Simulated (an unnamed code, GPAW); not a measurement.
## MnAgCl3 (model structure): what the settings do to the optical spectrum

Settings are changed, step by step, from a base run on MnAgCl3 (model structure). The cell was made here by substitution or stacking, whether or not such a phase is known. It was built so: All F replaced by Cl and Zn replaced by Mn in the Pm-3m structure of ZnAgF3. The cell is first relaxed with the unnamed code.

Main program and level: GPAW 26.7.0; DFT, PBE, plane-wave PAW (GPAW data sets), scalar-relativistic, RPA, optical limit.

### 1. The starting structure

It takes space group Pm-3m (No. 221, cubic). Conventional cell: a = 5.105 Å, b = 5.105 Å, c = 5.105 Å, α = 90.00°, β = 90.00°, γ = 90.00°. Nearest to Ag lie 12 Cl at 3.61 Å. Nearest to Mn lie 6 Cl at 2.55 Å. Nearest to Cl lie 2 Mn at 2.55 Å. All F replaced by Cl and Zn replaced by Mn in the Pm-3m structure of ZnAgF3. Farther neighbours and most contacts between anions are not listed.

### 2. Relaxation

Spectra hang on bond lengths, so the cell is first brought to its minimum.

This step: DFT, PBE, plane-wave PAW, default files, scalar-relativistic, relaxation (unnamed code).

Contents of input.yaml:

```yaml
crystal:
  lattice:
    - [5.1049589, 0.0, 0.0]
    - [0.0, 5.1049589, 0.0]
    - [0.0, 0.0, 5.1049589]
  atoms:
    - { symbol: Ag, position: [0.0, 0.0, 0.0] }
    - { symbol: Mn, position: [0.5, 0.5, 0.5], spin: 4.0 }
    - { symbol: Cl, position: [0.5, 0.0, 0.5] }
    - { symbol: Cl, position: [0.0, 0.5, 0.5] }
    - { symbol: Cl, position: [0.5, 0.5, 0.0] }
magnetization:
  spin_polarized: true
kpoints:
  mp_grid: { grid: [5, 5, 5] }
scf:
  occupations: { method: fermi_dirac, width: 0.05 }
hamiltonian:
  xc: pbe
output:
  forces: true
  stress: true
  write_density: true
  write_potential: true
  elf: true
  volumetric_format: npy
relax:
  f_tol: 0.02
  max_steps: 50
  cell: {}
```

Command:

```
$ dft run input.yaml --threads 1 --pin off --max-ram 4096MiB --backend cpu --events-out ev --progress --plain --runs-dir out
```

Numbers of over 12 decimals in the logs are rounded to 6 here.

The log of the run:

```text
Engine: dft, aarch64-unknown-linux-gnu
Pseudopotentials: kind: paw
Pseudopotential: Ag, paw, valence charge 19, recommended cutoff 420 eV (normal), Ag.paw
Pseudopotential: Mn, paw, valence charge 15, recommended cutoff 420 eV (normal), Mn.paw
Pseudopotential: Cl, paw, valence charge 7, recommended cutoff 420 eV (normal), Cl.paw
Functional definition: PBE
[...]
cell:  # Å, volume = 122.0694 Å³
    - [4.960616, 0, 0.0]
    - [0, 4.960616, 0]
    - [0.0, 0, 4.960616]
  atoms:
    - { symbol: Ag, position: [0, 0, 0] }
    - { symbol: Mn, position: [0.5, 0.5, 0.5] }
    - { symbol: Cl, position: [0.5, 0, 0.5] }
    - { symbol: Cl, position: [0, 0.5, 0.5] }
    - { symbol: Cl, position: [0.5, 0.5, 0] }
[key lines of the parts left out:]
SCF converged after 10 iterations
Magnetization: 4.9774 μB (29.9887 up, 25.0113 down)
Free energy (F): -14730.774910 eV
Fermi energy:    6.078702 eV
P = ⅓ Tr σ = -0.0035 GPa (-0.035 kbar)
```

Elapsed: 36 s, on 1 thread of Arm Neoverse V1, shared host; peak memory 0.44 GiB.

The steps of the relaxation:

| step | energy less that of the first step (eV) | largest force component (eV/Å) | pressure (GPa) | volume (Å³) |
| --- | --- | --- | --- | --- |
| 1 | 0.0000 | 0.0000 | -2.59 | 133.04 |
| 2 | -0.0831 | 0.0000 | -1.09 | 126.06 |
| 3 | -0.0976 | 0.0000 | 0.18 | 121.44 |
| 4 | -0.0978 | 0.0000 | -0.01 | 122.07 |
| 5* | -0.0957 | 0.0000 | 0.00 | 122.07 |

Relaxation steps marked * repeat the geometry before them on a plane-wave basis chosen anew for their cell, so energy and pressure can jump there.

Forces are held to the 48 operations that the run works with; a distortion that breaks them can't arise in this run.

| conventional cell, symmetrised | before | after | change |
| --- | --- | --- | --- |
| a (Å) | 5.105 | 4.961 | -2.8 % |
| b (Å) | 5.105 | 4.961 | -2.8 % |
| c (Å) | 5.105 | 4.961 | -2.8 % |
| volume (Å³/atom) | 26.61 | 24.41 | -8.2 % |

Final coordinates:

```cif
data_structure
_symmetry_space_group_name_H-M 'P 1'
_symmetry_Int_Tables_number 1
_cell_length_a 4.9606
_cell_length_b 4.9606
_cell_length_c 4.9606
_cell_angle_alpha 90.000
_cell_angle_beta 90.000
_cell_angle_gamma 90.000
_cell_volume 122.07
loop_
_atom_site_label
_atom_site_type_symbol
_atom_site_fract_x
_atom_site_fract_y
_atom_site_fract_z
_atom_site_occupancy
Ag1 Ag 0.00000 0.00000 0.00000 1
Mn2 Mn 0.50000 0.50000 0.50000 1
Cl3 Cl 0.50000 0.00000 0.50000 1
Cl4 Cl 0.00000 0.50000 0.50000 1
Cl5 Cl 0.50000 0.50000 0.00000 1
```

The relaxation ends with a pressure of 0.00 GPa.

### 3. Ground state

The self-consistent density comes first; it also tells whether there is a gap, which decides the occupations and the need for a Drude term.

This step: DFT, PBE, plane-wave PAW (GPAW data sets), scalar-relativistic, ground state (GPAW 26.7.0).

Contents of gs.py:

```python
from ase import Atoms
from ase.dft.bandgap import bandgap
from gpaw import GPAW, PW, FermiDirac

atoms = Atoms(['Ag', 'Mn', 'Cl', 'Cl', 'Cl'],
              cell=[[4.96061563, 0.00000000, 0.00000000],
                    [0.00000000, 4.96061563, 0.00000000],
                    [0.00000000, 0.00000000, 4.96061563]],
              scaled_positions=[[1.00000000, 0.00000000, 0.00000000],
                                [0.50000000, 0.50000000, 0.50000000],
                                [0.50000000, 1.00000000, 0.50000000],
                                [0.00000000, 0.50000000, 0.50000000],
                                [0.50000000, 0.50000000, 0.00000000]],
              pbc=[True, True, True])
atoms.set_initial_magnetic_moments([0.0, 4.0, 0.0, 0.0, 0.0])
atoms.calc = GPAW(mode=PW(400), xc='PBE', kpts={'size': (5, 5, 5), 'gamma': True},
                  occupations=FermiDirac(0.05), maxiter=150, txt='gs.txt')
print('energy (eV)', atoms.get_potential_energy())
print('Fermi level (eV)', atoms.calc.get_fermi_level())
print('valence electrons', atoms.calc.get_number_of_electrons())
print('gap (eV)', bandgap(atoms.calc, output=None)[0])
print('direct gap (eV)', bandgap(atoms.calc, direct=True, output=None)[0])
print('moments', atoms.get_magnetic_moments().round(3).tolist())
atoms.calc.write('gs.gpw')
```

Command:

```
$ OMP_NUM_THREADS=1 python gs.py
```

The log of the run:

```text
__  _  _
 | _ |_)|_||  |
 |__||  | ||/\| - 26.7.0

Versions:
  Python: 3.12.14
  ASE:    3.29.0
  Numpy:  2.5.5
  Scipy:  1.18.1
  Libxc:  7.0.0

Input parameters:
  mode=PW(ecut=400.0),
  kpts=MonkhorstPack(size=(5, 5, 5), gamma=True),
  maxiter=150,
  occupations=Occupations(name='fermi-dirac', width=0.05, fixmagmom=False),
  xc=XC(name='PBE')

Diagonalizing LCAO Hamiltonian
Converting LCAO to pw mode
[...]
|         34 |        10.647 |     0.000 |        10.677 |     0.000 |
|        ... |               |           |               |           |
|         36 |        15.926 |     0.000 |        16.951 |     0.000 |

No gap
No difference between direct/indirect transitions

--- standard output ---
energy (eV) -20.633571
Fermi level (eV) 3.553599
valence electrons 53.0
gap (eV) 0.0
direct gap (eV) 0.0
moments [0.006, 4.327, 0.046, 0.046, 0.046]
[key lines of the parts left out:]
Converged in 10 steps
Free energy:     -20.637806
dipole moment: (-33.563368, -33.563368, -33.563368)  # |e|*Ang
```

Read-outs, printed or worked out from the files:

```
energy       : -20.63 eV
Fermi energy : 3.554 eV
electrons    : 53
site moments : 0.006, 4.327, 0.046, 0.046, 0.046 μB
```

There are states at the Fermi level within the smearing, so the occupations stay smeared and the carriers get a Drude term.

### 4. Bands for the response

The response needs many more empty bands than the density does.

This step: DFT, PBE, plane-wave PAW (GPAW data sets), scalar-relativistic, bands at fixed density (GPAW 26.7.0).

Contents of nscf.py:

```python
from ase.dft.bandgap import bandgap
from gpaw import GPAW, FermiDirac

calc = GPAW('gs.gpw').fixed_density(kpts={'size': (8, 8, 8), 'gamma': True}, nbands=73, convergence={'bands': 67},
                                    occupations=FermiDirac(0.05), txt='nscf.txt')
print('gap (eV)', bandgap(calc, output=None)[0])
print('direct gap (eV)', bandgap(calc, direct=True, output=None)[0])
print('top band over the Fermi level (eV)', min(calc.get_eigenvalues(kpt=k)[66] for k in range(len(calc.get_ibz_k_points()))) - calc.get_fermi_level())
calc.write('full.gpw', mode='all')
```

Command:

```
$ OMP_NUM_THREADS=1 python nscf.py
```

The log of the run:

```text
Diagonalizing LCAO Hamiltonian
Converting LCAO to pw mode
convergence criteria:
- Maximum integral of absolute [eigenst]ate change: 4e-08 eV^2 / valence electron
maximum number of iterations: 150

SCF iterations
|iter     |      energy | eigst |  dens |  magmom |
|iter:   1||             | +3.10 |       |  +4.9685|
|iter:   2||             | +1.96 |       |  +4.9685|
|iter:   3||             | +1.05 |       |  +4.9685|
[...]
|iter:  23||             | -7.06 |       |  +4.9685|
|iter:  24||             | -7.38 |       |  +4.9685|
|iter:  25||             | -7.63c|       |  +4.9685|
SCF steps: 25
  __  _  _
 | _ |_)|_||  |
 |__||  | ||/\| - 26.7.0

Versions:
  Python: 3.12.14
  ASE:    3.29.0
  Numpy:  2.5.5
  Scipy:  1.18.1
  Libxc:  7.0.0

Input parameters:
  mode=PW(ecut=400.0),
  convergence={'bands': 67},
  gpts=array([24, 24, 24]),
  kpts=MonkhorstPack(size=(8, 8, 8), gamma=True),
  maxiter=150,
  nbands=73,
  occupations=Occupations(name='fermi-dirac', width=0.05, fixmagmom=False),
  parallel={},
  xc=XC(name='PBE')

--- standard output ---
gap (eV) 0.0
direct gap (eV) 0.0
top band over the Fermi level (eV) 21.433926
```

### 5. Dielectric function, RPA

Transitions between filled and empty bands, summed over the zone, give the optical response, so mesh, band count and broadening shape it.

The induced potential is part of this response.

This step: DFT, PBE, plane-wave PAW (GPAW data sets), scalar-relativistic, RPA, optical limit (GPAW 26.7.0).

Contents of df.py:

```python
from gpaw.response.df import DielectricFunction

df = DielectricFunction('full.gpw', frequencies={'type': 'nonlinear', 'domega0': 0.03, 'omega2': 8},
                        ecut=30,
                        eta=0.1,
                        nbands=67,
                        rate=0.05,
                        txt='df.txt')
for direction in ['x']:
    df.get_dielectric_function(xc='RPA', direction=direction, filename=f'df_{direction}.csv')
```

Command:

```
$ OMP_NUM_THREADS=1 python df.py
```

The log of the run:

```text
Using integrator: PointIntegrator
NonLinearFrequencyDescriptor(from 0.000 to 106.549 eV, 546 points)
Nonperiodic BCs:  [False False False]
Using integrator: PointIntegrator
NonLinearFrequencyDescriptor(from 0.000 to 106.549 eV, 546 points)
Nonperiodic BCs:  [False False False]
Using integrator: PointIntegrator

Calculating chi0 body with:
    Ground state adapter containing:
    Number of spins: 2
    Number of kpoints: 512
    Number of irreducible kpoints: 35
    Number of completely occupied states: 24
    Number of partially occupied states: 30

[...]
Integral kind: spectral function wings

Calculating drude chi0 with:
    Number of frequency points:546
    Plasma frequency decay rate: 0.05 eV

    Ground state adapter containing:
    Number of spins: 2
    Number of kpoints: 512
    Number of irreducible kpoints: 35
    Number of completely occupied states: 24
    Number of partially occupied states: 30

Symmetries of q_c:
    Direct symmetries (Uq -> q): 48
    Indirect symmetries (TUq -> q): 0
In total 48 allowed symmetries.

35 groups of equivalent kpoints. 93.1640625% reduction.

Integral kind: intraband
Plasma frequency:
[[1.76-0.j 0.  +0.j 0.  +0.j]
 [0.  +0.j 1.76-0.j 0.  +0.j]
 [0.  +0.j 0.  +0.j 1.76-0.j]]
```

The Im ε, E ∥ x has structure finer than the step of the table below, so its rows give means over 0.5 eV, whole bins alone (the curve runs from 0.305 to 21.3 eV). Peaks (eV: height): 4.24: 3.22, 4.70: 3.13, 5.37: 3.53, 6.87: 3.26, 10.52: 2.23, 11.94: 1.99.

Sum at mesh points, not converged in k. Im ε, E ∥ x against photon energy; means over each step:

| photon energy (eV) | Im ε, E ∥ x |
| --- | --- |
| 1.0 | 0.546 |
| 1.5 | 0.197 |
| 2.0 | 0.260 |
| 2.5 | 0.524 |
| 3.0 | 1.38 |
| 3.5 | 1.89 |
| 4.0 | 2.67 |
| 4.5 | 2.93 |
| 5.0 | 2.78 |
| 5.5 | 2.93 |
| 6.0 | 1.96 |
| 6.5 | 2.70 |
| 7.0 | 3.11 |
| 7.5 | 2.86 |
| 8.0 | 2.53 |
| 8.5 | 2.63 |
| 9.0 | 2.01 |
| 9.5 | 1.83 |
| 10.0 | 1.98 |
| 10.5 | 2.07 |
| 11.0 | 1.65 |
| 11.5 | 1.67 |
| 12.0 | 1.84 |
| 12.5 | 1.69 |
| 13.0 | 1.49 |
| 13.5 | 1.25 |
| 14.0 | 1.14 |
| 14.5 | 1.13 |
| 15.0 | 1.12 |
| 15.5 | 1.14 |
| 16.0 | 1.13 |
| 16.5 | 0.965 |
| 17.0 | 0.902 |
| 17.5 | 0.897 |
| 18.0 | 0.851 |
| 18.5 | 0.799 |
| 19.0 | 0.749 |
| 19.5 | 0.676 |
| 20.0 | 0.637 |
| 20.5 | 0.599 |
| 21.0 | 0.557 |

### 6. Carrier damping, 0.4 eV

The Drude term's damping is changed.

Edit df.py of step 5 so:

```diff
@@ -6,3 +6,3 @@
                         nbands=67,
-                        rate=0.05,
+                        rate=0.4,
                         txt='df.txt')
```

Command:

```
$ OMP_NUM_THREADS=1 python df.py
```

The log of the run:

```text
Using integrator: PointIntegrator
NonLinearFrequencyDescriptor(from 0.000 to 106.549 eV, 546 points)
Nonperiodic BCs:  [False False False]
Using integrator: PointIntegrator
NonLinearFrequencyDescriptor(from 0.000 to 106.549 eV, 546 points)
Nonperiodic BCs:  [False False False]
Using integrator: PointIntegrator

Calculating chi0 body with:
    Ground state adapter containing:
    Number of spins: 2
    Number of kpoints: 512
    Number of irreducible kpoints: 35
    Number of completely occupied states: 24
    Number of partially occupied states: 30

[...]
Integral kind: spectral function wings

Calculating drude chi0 with:
    Number of frequency points:546
    Plasma frequency decay rate: 0.4 eV

    Ground state adapter containing:
    Number of spins: 2
    Number of kpoints: 512
    Number of irreducible kpoints: 35
    Number of completely occupied states: 24
    Number of partially occupied states: 30

Symmetries of q_c:
    Direct symmetries (Uq -> q): 48
    Indirect symmetries (TUq -> q): 0
In total 48 allowed symmetries.

35 groups of equivalent kpoints. 93.1640625% reduction.

Integral kind: intraband
Plasma frequency:
[[1.76-0.j 0.  +0.j 0.  +0.j]
 [0.  +0.j 1.76-0.j 0.  +0.j]
 [0.  +0.j 0.  +0.j 1.76-0.j]]
```

The runs together. Table of Im ε by photon energy; read off at these points:

| photon energy (eV) | base run | carrier damping, 0.4 eV |
| --- | --- | --- |
| 0.50 | 3.12 | - |
| 1.00 | 0.524 | - |
| 1.50 | 0.178 | 0.727 |
| 2.00 | 0.272 | 0.520 |
| 2.50 | 0.510 | 0.641 |
| 3.00 | 1.27 | 1.34 |
| 3.50 | 1.83 | 1.88 |
| 4.00 | 2.72 | 2.75 |
| 4.24 | 3.22 | 3.25 |
| 4.50 | 2.71 | 2.73 |
| 4.70 | 3.13 | 3.15 |
| 5.00 | 2.81 | 2.82 |
| 5.37 | 3.53 | 3.54 |
| 5.50 | 3.08 | 3.09 |
| 6.00 | 1.89 | 1.90 |
| 6.50 | 2.97 | 2.98 |
| 6.87 | 3.24 | 3.25 |
| 7.00 | 3.10 | 3.11 |
| 7.50 | 2.83 | 2.83 |
| 8.00 | 2.48 | 2.48 |
| 8.50 | 2.76 | 2.76 |
| 9.00 | 1.94 | 1.94 |
| 9.50 | 1.82 | 1.82 |
| 10.00 | 1.97 | 1.97 |
| 10.50 | 2.22 | 2.22 |
| 11.00 | 1.63 | 1.63 |
| 11.50 | 1.69 | 1.69 |
| 12.00 | 1.95 | 1.96 |
| 12.50 | 1.70 | 1.70 |
| 13.00 | 1.52 | 1.52 |
| 13.50 | 1.25 | 1.25 |
| 14.00 | 1.14 | 1.14 |
| 14.50 | 1.12 | 1.12 |
| 15.00 | 1.10 | 1.10 |
| 15.50 | 1.14 | 1.14 |
| 16.00 | 1.13 | 1.13 |
| 16.50 | 0.934 | 0.934 |
| 17.00 | 0.879 | 0.879 |
| 17.50 | 0.908 | 0.908 |
| 18.00 | 0.850 | 0.851 |
| 18.50 | 0.793 | 0.793 |
| 19.00 | 0.752 | 0.752 |
| 19.50 | 0.662 | 0.662 |
| 20.00 | 0.630 | 0.630 |
| 20.50 | 0.607 | 0.607 |
| 21.00 | 0.561 | 0.561 |

### 7. A changed input

In this try the input is made faulty on purpose, to show what that does.

Contents of df.py:

```python
from gpaw.response.df import DielectricFunction

df = DielectricFunction('full.gpw', frequencies={'type': 'nonlinear', 'domega0': 0.03, 'omega2': 8},
                        ecut=1,
                        eta=0.1,
                        nbands=67,
                        rate=0.05,
                        txt='df.txt')
for direction in ['x']:
    df.get_dielectric_function(xc='RPA', direction=direction, filename=f'df_{direction}.csv')
```

Command:

```
$ OMP_NUM_THREADS=1 python df.py
```

The log of the run:

```text
Using integrator: PointIntegrator
NonLinearFrequencyDescriptor(from 0.000 to 106.549 eV, 546 points)
Nonperiodic BCs:  [False False False]
Using integrator: PointIntegrator
NonLinearFrequencyDescriptor(from 0.000 to 106.549 eV, 546 points)
Nonperiodic BCs:  [False False False]
Using integrator: PointIntegrator

Calculating chi0 body with:
    Ground state adapter containing:
    Number of spins: 2
    Number of kpoints: 512
    Number of irreducible kpoints: 35
    Number of completely occupied states: 24
    Number of partially occupied states: 30

    Linear response parametrization:
    q_c: [0.0, 0.0, 0.0]
    Number of frequency points: 546
    Planewave cutoff: 1.0
    Number of bands: 67
    Number of planewaves: 1
    Broadening (eta): 0.1

Integrating chi0 body.

Symmetries of q_c:
    Direct symmetries (Uq -> q): 48
    Indirect symmetries (TUq -> q): 0
In total 48 allowed symmetries.

35 groups of equivalent kpoints. 93.1640625% reduction.

Integral kind: spectral function

Calculating chi0 optical extensions with:
    Ground state adapter containing:
    Number of spins: 2
    Number of kpoints: 512
    Number of irreducible kpoints: 35
    Number of completely occupied states: 24
    Number of partially occupied states: 30

    Linear response parametrization:
    Number of frequency points: 546
    Planewave cutoff: 1.0
    Number of bands: 67
    Number of planewaves: 1
    Broadening (eta): 0.1
Integrating chi0 head and wings.

Symmetries of q_c:
    Direct symmetries (Uq -> q): 48
    Indirect symmetries (TUq -> q): 0
In total 48 allowed symmetries.

35 groups of equivalent kpoints. 93.1640625% reduction.

Integral kind: spectral function wings

Calculating drude chi0 with:
    Number of frequency points:546
    Plasma frequency decay rate: 0.05 eV

    Ground state adapter containing:
    Number of spins: 2
    Number of kpoints: 512
    Number of irreducible kpoints: 35
    Number of completely occupied states: 24
    Number of partially occupied states: 30

Symmetries of q_c:
    Direct symmetries (Uq -> q): 48
    Indirect symmetries (TUq -> q): 0
In total 48 allowed symmetries.

35 groups of equivalent kpoints. 93.1640625% reduction.

Integral kind: intraband
Plasma frequency:
[[1.76-0.j 0.  +0.j 0.  +0.j]
 [0.  +0.j 1.76-0.j 0.  +0.j]
 [0.  +0.j 0.  +0.j 1.76-0.j]]
```

The run finished. A setting was moved off its sound value on purpose, so it serves as a test and not as the result.

The fault put into the input: a local-field cutoff so low that hardly any G vector is left.

The base run's input doesn't have this fault.

The Im ε has structure finer than the step of the table below, so its rows give means over 1 eV, whole bins alone (the curve runs from 0.305 to 21.3 eV). Peaks (eV: height): sound run 4.2: 3.22, 4.7: 3.13, 5.4: 3.53, 6.9: 3.26, 10.5: 2.23, 11.9: 1.99; this run 4.2: 3.71, 5.4: 3.87, 6.9: 3.64, 8.5: 3.74, 10.4: 3.36, 14.3: 2.41.

The runs together. The Im ε by photon energy; means over each step:

| photon energy (eV) | sound run | this run |
| --- | --- | --- |
| 1 | 0.757 | 0.760 |
| 2 | 0.271 | 0.283 |
| 3 | 1.34 | 1.42 |
| 4 | 2.54 | 2.88 |
| 5 | 2.95 | 3.21 |
| 6 | 2.27 | 2.48 |
| 7 | 2.98 | 3.33 |
| 8 | 2.63 | 3.32 |
| 9 | 2.10 | 2.72 |
| 10 | 1.97 | 2.74 |
| 11 | 1.74 | 2.69 |
| 12 | 1.78 | 2.46 |
| 13 | 1.49 | 1.88 |
| 14 | 1.16 | 2.18 |
| 15 | 1.12 | 1.95 |
| 16 | 1.10 | 1.22 |
| 17 | 0.916 | 0.971 |
| 18 | 0.849 | 0.636 |
| 19 | 0.740 | 0.536 |
| 20 | 0.640 | 0.487 |

[end of part 1 of 2]

[Machine, clock and banner lines and Python warnings are left out of the logs.]

[Logs are printed without paths, hosts, clocks, repeated set-up lines and the standing remarks that a program may print on its own settings, such as how far it seeks lower states.]

[Hosts, paths, dates, database ids (printed as entryN), source tags and the programs' standing remarks are cut or masked in the printed files.]
